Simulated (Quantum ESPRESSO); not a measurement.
## PbS (Galena): phonon deformation potentials, worked out

Wanted: the shift of the optical mode of PbS (Galena) in a strained (001) layer.

Program: Quantum ESPRESSO 7.5. Level of theory: DFT LDA, scalar-relativistic, plane waves, PseudoDojo norm-conserving pseudopotentials. Results are calculated unless marked as measured.

The database entry behind the starting cell differs from later determinations by our own check (about 0.1 % short), so it need not match the best structure at ambient conditions.

### Step 1. The relaxed structure

It takes space group Fm-3m (No. 225, cubic). The conventional cell has a = 5.846 Å, b = 5.846 Å, c = 5.846 Å, α = 90.00°, β = 90.00°, γ = 90.00°. Pb has 6 S at 2.92 Å nearest. S has 6 Pb at 2.92 Å nearest. Farther neighbours and most contacts between anions are not listed.

Structure file:

```
Pb S
1.0
    -2.92312    0.00000    2.92312
     0.00000    2.92312    2.92312
    -2.92312    2.92312    0.00000
Pb S
1 1
Direct
  0.00000 0.00000 0.00000
  0.50000 0.50000 0.50000
```

This is the cell after its relaxation at this level of theory, not the database cell from which that began.

### Step 2. Uniaxial strain

The relaxed cell is stretched along z alone. This keeps all atoms on sites fixed by symmetry and splits the threefold mode into a singlet, polarised along z, and a doublet. The macroscopic field is left out, so these are transverse modes. Cutoff 62 Ry, k mesh 12×12×12, smeared occupations.

From the response at ε_zz = 0.01:

Log:

```text
[banners, grids, parts of the stress and lines that vanish by symmetry left out]
Program PHONON v.7.5
     Reading xml data from directory:

[...]
Exchange-correlation= PW
                           (   1   4   0   0   0   0   0)
[...]
kinetic-energy cut-off    =      62.0000  Ry
     charge density cut-off    =     248.0000  Ry
     convergence threshold     =      1.0E-18
[...]
Exchange-correlation= PW
                           (   1   4   0   0   0   0   0)
[...]
q = (   0.0000000   0.0000000   0.0000000 )
     17 Sym.Ops. (with q -> -q+G )
     G cutoff =  387.2192  (  22419 G-vectors)     FFT grid: ( 40, 40, 40)
     number of k points=   163  Gaussian smearing, width (Ry)=  0.0020
[...]
Mode symmetry, D_4h(4/mmm) point group:
[...]
Representation #   1 mode #   1
[...]
End of self-consistent calculation
     Convergence has been achieved
     Representation #   2 mode #   2
[...]
End of self-consistent calculation
     Convergence has been achieved
     Representation #   3 modes #   3   4
[...]
End of self-consistent calculation
     Convergence has been achieved
     Representation #   4 modes #   5   6
[...]
End of self-consistent calculation
     Convergence has been achieved
[...]
q = (    0.000000000   0.000000000   0.000000000 )
[...]
freq (    1) =       0.031873 [THz] =       1.063153 [cm-1]
     freq (    2) =       0.031873 [THz] =       1.063153 [cm-1]
     freq (    3) =       0.032139 [THz] =       1.072058 [cm-1]
     freq (    4) =       1.484696 [THz] =      49.524128 [cm-1]
     freq (    5) =       2.218103 [THz] =      73.987964 [cm-1]
     freq (    6) =       2.218103 [THz] =      73.987964 [cm-1]
[...]
Mode symmetry, D_4h(4/mmm) point group:
     freq (   1-   1) =          1.1  [cm-1]   --> A_2u X_4' M_4'  I
     freq (   2-   3) =          1.1  [cm-1]   --> E_u  X_5' M_5'  I
     freq (   4-   4) =         49.5  [cm-1]   --> A_2u X_4' M_4'  I
     freq (   5-   6) =         74.0  [cm-1]   --> E_u  X_5' M_5'  I

   JOB DONE.
```

| ε_zz | singlet (cm⁻¹) | doublet (cm⁻¹) | σ_zz (GPa) | σ_xx (GPa) |
| --- | --- | --- | --- | --- |
| -0.01 | 84.23 | 59.61 | -1.727 | -0.151 |
| -0.005 | 77.02 | 65.07 | -0.838 | -0.076 |
| 0 | 69.39 | 69.39 | 0.002 | 0.002 |
| 0.005 | 60.43 | 72.24 | 0.792 | 0.081 |
| 0.01 | 49.52 | 73.99 | 1.534 | 0.160 |

Stress is counted positive in tension.

### Step 3. The fit

To first order ω² − ω₀² = p ε_zz + q (ε_xx + ε_yy) for the mode along z, and likewise for x and y. With ε_zz alone the singlet gives p and the doublet q.

The linear terms of parabolas through ω² are p = -48.04 ω₀² and q = 20.05 ω₀², with ω₀ = 69.4 cm⁻¹. Those of the stresses are C11 = 163 GPa and C12 = 16 GPa. Under hydrostatic strain p and q imply γ = −(p + 2q)/(6 ω₀²) = 1.32.

A layer held to an in-plane strain ε and free along z takes ε_zz = −2 (C12/C11) ε = -0.191 ε. To first order the singlet then shifts by (q − p C12/C11) ε / ω₀ = 1710 ε cm⁻¹. For ε = -0.006, ε_zz = 0.00115, the formulas for ω² predict 58.23 cm⁻¹ for the singlet and 75.73 cm⁻¹ for the doublet.

### Step 4. A biaxially strained cell

This run was no part of the fit.

Log:

```text
[banners, grids, parts of the stress and lines that vanish by symmetry left out]
[banner, memory and clock lines left out]
Program PHONON v.7.5

[...]
Exchange-correlation= PW
                           (   1   4   0   0   0   0   0)
[...]
kinetic-energy cut-off    =      62.0000  Ry
     charge density cut-off    =     248.0000  Ry
     convergence threshold     =      1.0E-18
[...]
Exchange-correlation= PW
                           (   1   4   0   0   0   0   0)
[...]
q = (   0.0000000   0.0000000   0.0000000 )
     17 Sym.Ops. (with q -> -q+G )
     G cutoff =  381.5142  (  22139 G-vectors)     FFT grid: ( 40, 40, 40)
     number of k points=   163  Gaussian smearing, width (Ry)=  0.0020
[...]
Mode symmetry, D_4h(4/mmm) point group:
[...]
Representation #   1 mode #   1
[...]
End of self-consistent calculation
     Convergence has been achieved
     Representation #   2 mode #   2
[...]
End of self-consistent calculation
     Convergence has been achieved
     Representation #   3 modes #   3   4
[...]
End of self-consistent calculation
     Convergence has been achieved
     Representation #   4 modes #   5   6
[...]
End of self-consistent calculation
     Convergence has been achieved
[...]
q = (    0.000000000   0.000000000   0.000000000 )
[...]
freq (    1) =      -0.041402 [THz] =      -1.381015 [cm-1]
     freq (    2) =      -0.041374 [THz] =      -1.380102 [cm-1]
     freq (    3) =      -0.041374 [THz] =      -1.380102 [cm-1]
     freq (    4) =       1.673870 [THz] =      55.834279 [cm-1]
     freq (    5) =       2.243989 [THz] =      74.851430 [cm-1]
     freq (    6) =       2.243989 [THz] =      74.851430 [cm-1]
[...]
Mode symmetry, D_4h(4/mmm) point group:
     freq (   1-   1) =         -1.4  [cm-1]   --> A_2u X_4' M_4'  I
     freq (   2-   3) =         -1.4  [cm-1]   --> E_u  X_5' M_5'  I
     freq (   4-   4) =         55.8  [cm-1]   --> A_2u X_4' M_4'  I
     freq (   5-   6) =         74.9  [cm-1]   --> E_u  X_5' M_5'  I
```

| mode | predicted (cm⁻¹) | run (cm⁻¹) |
| --- | --- | --- |
| singlet | 58.23 | 55.83 |
| doublet | 75.73 | 74.85 |

The stress along z is 0.006 GPa and that in the plane -1.088 GPa; the unstrained cell carries 0.002 GPa.

### Step 5. Results

- p (in units of the squared frequency): -48.04
- q (same units): 20.05
- shift of the singlet per unit of biaxial strain: 1710 cm⁻¹
- C11 and C12: 163 and 16 GPa

**Reading.** To first order, one per cent of tensile biaxial strain moves the singlet of PbS (Galena) by 17.1 cm⁻¹ and the doublet by -11.0 cm⁻¹; the formulas miss the test run by up to 2.40 cm⁻¹. In the rock-salt structure this mode is infrared active and has no first-order Raman line. The third potential, r, needs shear strain, which was not run. These are harmonic values at zero temperature.

Wall times in the study that this comes from, which may hold more runs than are used here (LDA, PbS, 2 atoms, k-mesh 12×12×12, cutoff 62 Ry), all on 4 MPI ranks of Arm Neoverse V2, shared host:

| program | run | runs | wall time |
| --- | --- | --- | --- |
| Quantum ESPRESSO's pw.x | SCF | 6 | 11 to 25 s each |
| Quantum ESPRESSO's ph.x | phonons by linear response | 6 | 2.4 to 5.6 min each |

Each time is that of one step. Some steps read the files of earlier runs, which need not all be listed here.

[Host names and launcher messages were left out of these logs when they were recorded.]

[Logs are printed without paths, hosts, clocks, repeated set-up lines and the standing remarks that a program may print on its own settings, such as how far it seeks lower states.]

[Hosts, paths, dates, database ids (printed as entryN), source tags and the programs' standing remarks are cut or masked in the printed files.]
